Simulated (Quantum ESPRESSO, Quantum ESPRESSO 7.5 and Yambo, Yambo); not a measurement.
**Quasiparticle gap of MoSe2 (2H monolayer) in Yambo**

Aim: the G0W0 gap of MoSe2 (2H monolayer) on PBE, step by step.

Program: Quantum ESPRESSO 7.5 and Yambo 5.3.0. Level of theory: PBE and many-body steps on it, plane waves. Results are calculated unless marked as measured.

**Experimental background.**

- Gap 2.18 ± 0.04 eV: quasiparticle (electronic) gap, CBM minus VBM from STS; STS, log(dI/dV) edge fits over 57 curves; 5 K; monolayer (MBE ~0.8 ML film on epitaxial bilayer graphene, lightly n-type) on bilayer graphene on 6H-SiC(0001) (“Observation of giant bandgap renormalization and excitonic effects in a monolayer transition metal dichalcogenide semiconductor”, 2014, arxiv:1404.2331).

- Gap 1655.43 ± 0.14 meV: optical gap, neutral A exciton from PL; photoluminescence mapping; 5 K; monolayer on hBN on sapphire (“Heteroepitaxial growth of high optical quality, wafer-scale van der Waals heterostrucutres”, 2021, arxiv:2109.01916).

- Gap 2.15 ± 0.06 eV: direct quasiparticle gap, K-K; scanning tunneling spectroscopy; 77 K; monolayer (MBE-grown single layer on graphite) on HOPG graphite (“Probing critical point energies of transition metal dichalcogenides: surprising indirect gap of single layer SL-WSe2”, 2014, arxiv:1412.8487).

- Gap 2.25 ± 0.05 eV: electronic gap from STS (direct at K); may be an upper bound; STS dI/dV band-edge fitting; monolayer on HOPG (“Molecular-beam epitaxy of monolayer and bilayer WSe2: A scanning tunneling microscopy/spectroscopy study and deduction of exciton binding energy”, 2015, arxiv:1506.04460).

- Gap 2.06 eV: single-particle (transport) gap; ionic liquid gated transistor threshold voltages; monolayer (exfoliated monolayer on SiO2/Si under ionic liquid) (“Semiconducting van der Waals Interfaces as Artificial Semiconductors”, 2018, arxiv:1807.08282).

This is a selection; 31 further reports are not listed.

### Step 1. Set-up

The cell holds 3 atoms: 1 Mo and 2 Se. Its edges and angles: a = 3.321 Å, b = 3.321 Å, c = 16.000 Å, α = 90.0°, β = 90.0°, γ = 120.0°. Vacuum lies along c.

The structure was relaxed with PBE. The runs that relaxed it are not among those shown.

### Step 2. Ground state

This step: Quantum ESPRESSO 7.5; DFT, PBE, plane waves, norm-conserving pseudopotentials.

The ground-state density comes first.

The input, pw.in:

```
&control
  calculation = 'scf'
  prefix = 'x'
  outdir = 'o'
  pseudo_dir = 'pseudo'
/
&system
  ibrav = 0
  nat = 3
  ntyp = 2
  ecutwfc = 104.0
  nbnd = 36
  force_symmorphic = .true.
/
&electrons
  conv_thr = 1e-10
  electron_maxstep = 80
  mixing_beta = 0.5
/
ATOMIC_SPECIES
  Mo 95.95 Mo.upf
  Se 78.971 Se.upf
CELL_PARAMETERS angstrom
  3.3211704779 0.0000000000 0.0000000000
  -1.6605852390 2.8762180041 0.0000000000
  0.0000000000 0.0000000000 16.0000000000
ATOMIC_POSITIONS crystal
  Mo 0.3333333333 0.6666666667 0.5000000000
  Se 0.6666666667 0.3333333333 0.6043208379
  Se 0.6666666667 0.3333333333 0.3956791621
K_POINTS automatic
  12 12 1 0 0 0
```

Command:

```console
$ OMP_NUM_THREADS=1 mpirun -n 8 pw.x -nk 8 -in pw.in > pw.out
```

The log of the run:

```text
Program PWSCF v.7.5 starts

     This program is part of the open-source Quantum ESPRESSO suite
     for quantum simulation of materials; please cite
         "P. Giannozzi et al., J. Phys.:Condens. Matter 21 395502 (2009);
         "P. Giannozzi et al., J. Phys.:Condens. Matter 29 465901 (2017);
         "P. Giannozzi et al., J. Chem. Phys. 152 154105 (2020);
     in publications or presentations arising from this work. More details at
     Message from routine setup:
     using ibrav=0 with symmetry is DISCOURAGED, use correct ibrav instead

     G-vector sticks info

     bravais-lattice index     =            0
     lattice parameter (alat)  =       6.2761  a.u.
     unit-cell volume          =    1031.4058 (a.u.)^3
     number of atoms/cell      =            3
     number of atomic types    =            2
     number of electrons       =        62.00
     number of Kohn-Sham states=           36
     kinetic-energy cutoff     =     104.0000  Ry
     charge density cutoff     =     416.0000  Ry
     scf convergence threshold =      1.0E-10
     mixing beta               =       0.5000
     number of iterations used =            8  plain     mixing
     Exchange-correlation= PBE
                           (   1   4   3   4   0   0   0)

     celldm(1)=   6.276103  celldm(2)=   0.000000  celldm(3)=   0.000000
     celldm(4)=   0.000000  celldm(5)=   0.000000  celldm(6)=   0.000000

     crystal axes: (cart. coord. in units of alat)
               a(1) = (   1.000000   0.000000   0.000000 )
               a(2) = (  -0.500000   0.866025   0.000000 )
               a(3) = (   0.000000   0.000000   4.817579 )

     reciprocal axes: (cart. coord. in units 2 pi/alat)
               b(1) = (  1.000000  0.577350 -0.000000 )
               b(2) = (  0.000000  1.154701  0.000000 )
               b(3) = (  0.000000 -0.000000  0.207573 )
     Pseudo is Norm-conserving + core correction, Zval = 14.0
     Generated using ONCVPSP code by D. R. Hamann
     Using radial grid of 1640 points,  6 beta functions with:
     Pseudo is Norm-conserving + core correction, Zval = 24.0
     Generated using ONCVPSP code by D. R. Hamann
     Using radial grid of 1214 points,  6 beta functions with:
     Mo               14.00    95.95000     Mo( 1.00)
     Se               24.00    78.97100     Se( 1.00)

     12 Sym. Ops. (no inversion) found

   Cartesian axes

     site n.     atom                  positions (alat units)
         1        Mo     tau(   1) = (  -0.0000000   0.5773503   2.4087893  )
         2        Se     tau(   2) = (   0.5000000   0.2886751   2.9113632  )
         3        Se     tau(   3) = (   0.5000000   0.2886751   1.9062155  )

     number of k points=    19
                       cart. coord. in units 2pi/alat
        k(    1) = (   0.0000000   0.0000000   0.0000000), wk =   0.0138889
        k(    2) = (   0.0000000   0.0962250   0.0000000), wk =   0.0833333
        k(    3) = (   0.0000000   0.1924501   0.0000000), wk =   0.0833333
        k(    4) = (   0.0000000   0.2886751   0.0000000), wk =   0.0833333
        k(    5) = (   0.0000000   0.3849002   0.0000000), wk =   0.0833333
        k(    6) = (   0.0000000   0.4811252   0.0000000), wk =   0.0833333
        k(    7) = (   0.0000000  -0.5773503   0.0000000), wk =   0.0416667
        k(    8) = (   0.0833333   0.1443376   0.0000000), wk =   0.0833333
        k(    9) = (   0.0833333   0.2405626   0.0000000), wk =   0.1666667
        k(   10) = (   0.0833333   0.3367877   0.0000000), wk =   0.1666667
     [... 7 further rows ...]
        k(   18) = (   0.2500000   0.5292377   0.0000000), wk =   0.1666667
        k(   19) = (   0.3333333   0.5773503   0.0000000), wk =   0.0277778

     Dense  grid:   147971 G-vectors     FFT dimensions: (  45,  45, 200)

     Initial potential from superposition of free atoms

     starting charge      61.9984, renormalised to      62.0000
     Starting wfcs are   36 randomized atomic wfcs

     per-process dynamical memory:   122.9 Mb

     Self-consistent Calculation

     iteration #  1     ecut=   104.00 Ry     beta= 0.50

     Threshold (ethr) on eigenvalues was too large:
     Diagonalizing with lowered threshold

     total energy              =   -1493.63002661 Ry
     estimated scf accuracy    <       0.32135269 Ry

     iteration #  2     ecut=   104.00 Ry     beta= 0.50

     total energy              =   -1493.54330845 Ry
     estimated scf accuracy    <       1.48027674 Ry

     iteration #  3     ecut=   104.00 Ry     beta= 0.50

     total energy              =   -1493.75288113 Ry
     estimated scf accuracy    <       0.05473120 Ry

     iteration #  4     ecut=   104.00 Ry     beta= 0.50

     total energy              =   -1493.75685271 Ry
     estimated scf accuracy    <       0.00240112 Ry

     iteration #  5     ecut=   104.00 Ry     beta= 0.50

     total energy              =   -1493.75717523 Ry
     estimated scf accuracy    <       0.00069276 Ry

     iteration #  6     ecut=   104.00 Ry     beta= 0.50

     total energy              =   -1493.75728427 Ry
     estimated scf accuracy    <       0.00003286 Ry

     iteration #  7     ecut=   104.00 Ry     beta= 0.50

     total energy              =   -1493.75728788 Ry
     estimated scf accuracy    <       0.00000038 Ry

     iteration #  8     ecut=   104.00 Ry     beta= 0.50

     total energy              =   -1493.75728798 Ry
     estimated scf accuracy    <       0.00000002 Ry

     iteration #  9     ecut=   104.00 Ry     beta= 0.50

     total energy              =   -1493.75728799 Ry
     estimated scf accuracy    <          9.4E-10 Ry

     iteration # 10     ecut=   104.00 Ry     beta= 0.50

     total energy              =   -1493.75728799 Ry
     estimated scf accuracy    <          1.2E-10 Ry

     iteration # 11     ecut=   104.00 Ry     beta= 0.50

     End of self-consistent calculation

          k = 0.0000 0.0000 0.0000 ( 18441 PWs)   bands (ev):

  -205.7309-205.7309-145.2297-145.2297-145.2297-145.2297-145.1754-145.1754
   -58.8605 -45.4214 -45.4214 -45.4211 -45.4211 -45.3743 -45.3743 -45.3734
   -45.3734 -45.3567 -45.3547 -33.0008 -32.8368 -32.8368 -12.1593 -11.1667
    -3.3670  -0.1302  -0.1302   0.1776   0.8420   0.8420   1.7433   4.8203
     4.8203   5.0519   5.0519   6.2663

          k = 0.0000 0.0962 0.0000 ( 18441 PWs)   bands (ev):

  -205.7309-205.7309-145.2297-145.2297-145.2297-145.2297-145.1754-145.1754
   -58.8591 -45.4214 -45.4212 -45.4211 -45.4209 -45.3743 -45.3743 -45.3735
   -45.3734 -45.3566 -45.3545 -32.9973 -32.8531 -32.8405 -12.0675 -11.1163
    -3.2527  -0.3729  -0.1210  -0.0373   0.6891   0.9938   1.7123   4.5524
     4.6399   4.9111   4.9623   6.4491

          k = 0.0000 0.1925 0.0000 ( 18447 PWs)   bands (ev):

  -205.7309-205.7309-145.2297-145.2297-145.2297-145.2297-145.1754-145.1754
   -58.8554 -45.4212 -45.4212 -45.4204 -45.4202 -45.3744 -45.3743 -45.3738
   -45.3734 -45.3563 -45.3542 -32.9878 -32.8973 -32.8506 -11.8050 -10.9725
    -2.9476  -0.9725  -0.6665   0.2226   0.3251   0.9778   1.5504   4.0487
     4.2911   4.5774   5.2816   6.8411

          k = 0.0000 0.2887 0.0000 ( 18464 PWs)   bands (ev):

     [... further k-points ...]

     highest occupied, lowest unoccupied level (ev):     1.9970    3.4434

!    total energy              =   -1493.75728799 Ry
     estimated scf accuracy    <          6.8E-12 Ry

     The total energy is the sum of the following terms:
     one-electron contribution =   -4368.33903534 Ry
     hartree contribution      =    2121.19125329 Ry
     xc contribution           =    -136.02474459 Ry
     ewald contribution        =     889.41523866 Ry

     convergence has been achieved in  11 iterations

     XML data file, charge density, pseudopotentials, collected wavefunctions

=------------------------------------------------------------------------------=
   JOB DONE.
=------------------------------------------------------------------------------=
```

Elapsed: 39 s, on 8 MPI ranks of Arm Neoverse V2, shared host; peak memory 1.5 GiB.

Numbers from this step:

| Item | Value |
| --- | --- |
| total energy | -20323.6033 eV |
| gap | 1.446 eV |
| k of the valence top | 0.3333, 0.3333, 0 |
| k of the conduction bottom | 0.3333, 0.3333, 0 |
| least direct gap | 1.446 eV |

The gap is direct, at (0.333, 0.333, 0.000).

### Step 3. Bands along the symmetry lines

Levels along a band path, at the cheap level, show where the edges lie and whether the meshes to come will hold them.

The input, pw.in:

```
&control
  calculation = 'bands'
  prefix = 'x'
  outdir = 'o'
  pseudo_dir = 'pseudo'
/
&system
  ibrav = 0
  nat = 3
  ntyp = 2
  ecutwfc = 104.0
  nbnd = 37
  force_symmorphic = .true.
/
&electrons
  conv_thr = 1e-9
  electron_maxstep = 80
  diago_full_acc = .true.
  diago_thr_init = 5e-6
/
ATOMIC_SPECIES
  Mo 95.95 Mo.upf
  Se 78.971 Se.upf
CELL_PARAMETERS angstrom
  3.3211704779 0.0000000000 0.0000000000
  -1.6605852390 2.8762180041 0.0000000000
  0.0000000000 0.0000000000 16.0000000000
ATOMIC_POSITIONS crystal
  Mo 0.3333333333 0.6666666667 0.5000000000
  Se 0.6666666667 0.3333333333 0.6043208379
  Se 0.6666666667 0.3333333333 0.3956791621
K_POINTS crystal
  25
  0.00000000 0.00000000 0.00000000 1
  0.06250000 0.00000000 0.00000000 1
  0.12500000 0.00000000 0.00000000 1
  0.18750000 0.00000000 0.00000000 1
  0.25000000 0.00000000 0.00000000 1
  0.31250000 0.00000000 0.00000000 1
  0.37500000 0.00000000 0.00000000 1
  0.43750000 0.00000000 0.00000000 1
  0.50000000 0.00000000 0.00000000 1
  0.47916667 0.04166667 0.00000000 1
  0.45833333 0.08333333 0.00000000 1
  0.43750000 0.12500000 0.00000000 1
  0.41666666 0.16666666 0.00000000 1
  0.39583333 0.20833333 0.00000000 1
  0.37500000 0.25000000 0.00000000 1
  0.35416666 0.29166666 0.00000000 1
  0.33333333 0.33333333 0.00000000 1
  0.29166666 0.29166666 0.00000000 1
  0.25000000 0.25000000 0.00000000 1
  0.20833333 0.20833333 0.00000000 1
  0.16666666 0.16666666 0.00000000 1
  0.12500000 0.12500000 0.00000000 1
  0.08333333 0.08333333 0.00000000 1
  0.04166667 0.04166667 0.00000000 1
  0.00000000 0.00000000 0.00000000 1
```

The log of the run:

```text
[banner, memory and clock lines left out]
Program PWSCF v.7.5 starts

     Atomic positions and unit cell read from directory:
     o/x.save/

     Message from routine setup:
     using ibrav=0 with symmetry is DISCOURAGED, use correct ibrav instead

     G-vector sticks info

     bravais-lattice index     =            0
     lattice parameter (alat)  =       6.2761  a.u.
     unit-cell volume          =    1031.4058 (a.u.)^3
     number of atoms/cell      =            3
     number of atomic types    =            2
     number of electrons       =        62.00
     number of Kohn-Sham states=           37
     kinetic-energy cutoff     =     104.0000  Ry
     charge density cutoff     =     416.0000  Ry
     Exchange-correlation= PBE
                           (   1   4   3   4   0   0   0)

     celldm(1)=   6.276103  celldm(2)=   0.000000  celldm(3)=   0.000000
     celldm(4)=   0.000000  celldm(5)=   0.000000  celldm(6)=   0.000000

     crystal axes: (cart. coord. in units of alat)
               a(1) = (   1.000000   0.000000   0.000000 )
               a(2) = (  -0.500000   0.866025   0.000000 )
               a(3) = (   0.000000   0.000000   4.817579 )

     reciprocal axes: (cart. coord. in units 2 pi/alat)
               b(1) = (  1.000000  0.577350 -0.000000 )
               b(2) = (  0.000000  1.154701  0.000000 )
               b(3) = (  0.000000 -0.000000  0.207573 )
     Pseudo is Norm-conserving + core correction, Zval = 14.0
     Generated using ONCVPSP code by D. R. Hamann
     Using radial grid of 1640 points,  6 beta functions with:
     Pseudo is Norm-conserving + core correction, Zval = 24.0
     Generated using ONCVPSP code by D. R. Hamann
     Using radial grid of 1214 points,  6 beta functions with:
     Mo               14.00    95.95000     Mo( 1.00)
     Se               24.00    78.97100     Se( 1.00)

     12 Sym. Ops. (no inversion) found

   Cartesian axes

     site n.     atom                  positions (alat units)
         1        Mo     tau(   1) = (  -0.0000000   0.5773503   2.4087893  )
         2        Se     tau(   2) = (   0.5000000   0.2886751   2.9113632  )
         3        Se     tau(   3) = (   0.5000000   0.2886751   1.9062155  )

     number of k points=    25
                       cart. coord. in units 2pi/alat
        k(    1) = (   0.0000000   0.0000000   0.0000000), wk =   0.0800000
        k(    2) = (   0.0625000   0.0360844   0.0000000), wk =   0.0800000
        k(    3) = (   0.1250000   0.0721688   0.0000000), wk =   0.0800000
[...]
[... 13 further rows ...]
        k(   24) = (   0.0416667   0.0721688   0.0000000), wk =   0.0800000
        k(   25) = (   0.0000000   0.0000000   0.0000000), wk =   0.0800000

     Dense  grid:   147971 G-vectors     FFT dimensions: (  45,  45, 200)

     The potential is recalculated from file :
     o/x.save/charge-density

     Starting wfcs are   36 randomized atomic wfcs +    1 random wfcs

     Band Structure Calculation

     End of band structure calculation

          k = 0.0000 0.0000 0.0000 ( 18441 PWs)   bands (ev):

  -205.7309-205.7309-145.2297-145.2297-145.2297-145.2297-145.1754-145.1754
   -58.8605 -45.4214 -45.4214 -45.4211 -45.4211 -45.3743 -45.3743 -45.3734
   -45.3734 -45.3567 -45.3547 -33.0008 -32.8368 -32.8368 -12.1593 -11.1667
    -3.3670  -0.1302  -0.1302   0.1775   0.8420   0.8420   1.7433   4.8203
     4.8203   5.0519   5.0519   6.2663   7.4642

          k = 0.0625 0.0361 0.0000 ( 18441 PWs)   bands (ev):

  -205.7309-205.7309-145.2297-145.2297-145.2297-145.2297-145.1754-145.1754
[...]
4.7952   4.9029   4.9705   6.3785   7.0222

          k = 0.1250 0.0722 0.0000 ( 18445 PWs)   bands (ev):

  -205.7309-205.7309-145.2297-145.2297-145.2297-145.2297-145.1754-145.1754
[...]
4.3714   4.7578   5.1119   6.6227   7.2412

[...]
k = 0.0417 0.0722 0.0000 ( 18445 PWs)   bands (ev):

  -205.7309-205.7309-145.2297-145.2297-145.2297-145.2297-145.1754-145.1754
[...]
4.7271   4.9312   4.9416   6.4101   7.0473

          k = 0.0000 0.0000 0.0000 ( 18441 PWs)   bands (ev):

  -205.7309-205.7309-145.2297-145.2297-145.2297-145.2297-145.1754-145.1754
[...]
-45.3734 -45.3567 -45.3547 -33.0008 -32.8368 -32.8368 -12.1593 -11.1667
    -3.3670  -0.1302  -0.1302   0.1775   0.8420   0.8420   1.7433   4.8203
     4.8203   5.0519   5.0519   6.2663   7.4642

     XML data file, pseudopotentials, collected wavefunctions
```

Wall time 11 s (8 MPI ranks); peak memory 1.2 GiB.

This step gave:

```yaml
gap: 1.446 eV
k_of_the_valence_top: 0.3333, 0.3333, 0
k_of_the_conduction_bottom: 0.3333, 0.3333, 0
least_direct_gap: 1.446 eV
```

The gap is 1.446 eV, as in the run before at this level.

Electronic bands along the path, in eV, zero at the top of the highest filled band:

```csv
point,band 28,band 29,band 30,band 31,band 32,band 33,band 34,band 35
Γ,-1.82,-1.16,-1.16,-0.25,2.82,2.82,3.05,3.05
halfway,-2.08,-1.41,-1.34,-0.78,1.82,2.22,2.51,3.60
M,-2.74,-1.87,-0.69,-0.68,1.86,2.28,3.51,3.99
halfway,-2.95,-2.27,-1.89,-0.25,1.80,2.55,3.05,3.94
K,-3.39,-2.91,-2.11,0.00,1.45,2.58,3.04,4.32
halfway,-2.89,-1.71,-1.01,-0.72,1.62,2.17,2.28,3.82
Γ,-1.82,-1.16,-1.16,-0.25,2.82,2.82,3.05,3.05
```

[end of part 1 of 3]

[Paths, hosts, dates, memory and timing lines, banners, echoed tables and standing remarks are left out of the program output.]

[Logs are printed without paths, hosts, clocks, repeated set-up lines and the standing remarks that a program may print on its own settings, such as how far it seeks lower states.]

[Runs of the session that timed out or met a known fault of the program may be left out.]

[Hosts, paths, dates, database ids (printed as entryN), source tags and the programs' standing remarks are cut or masked in the printed files.]
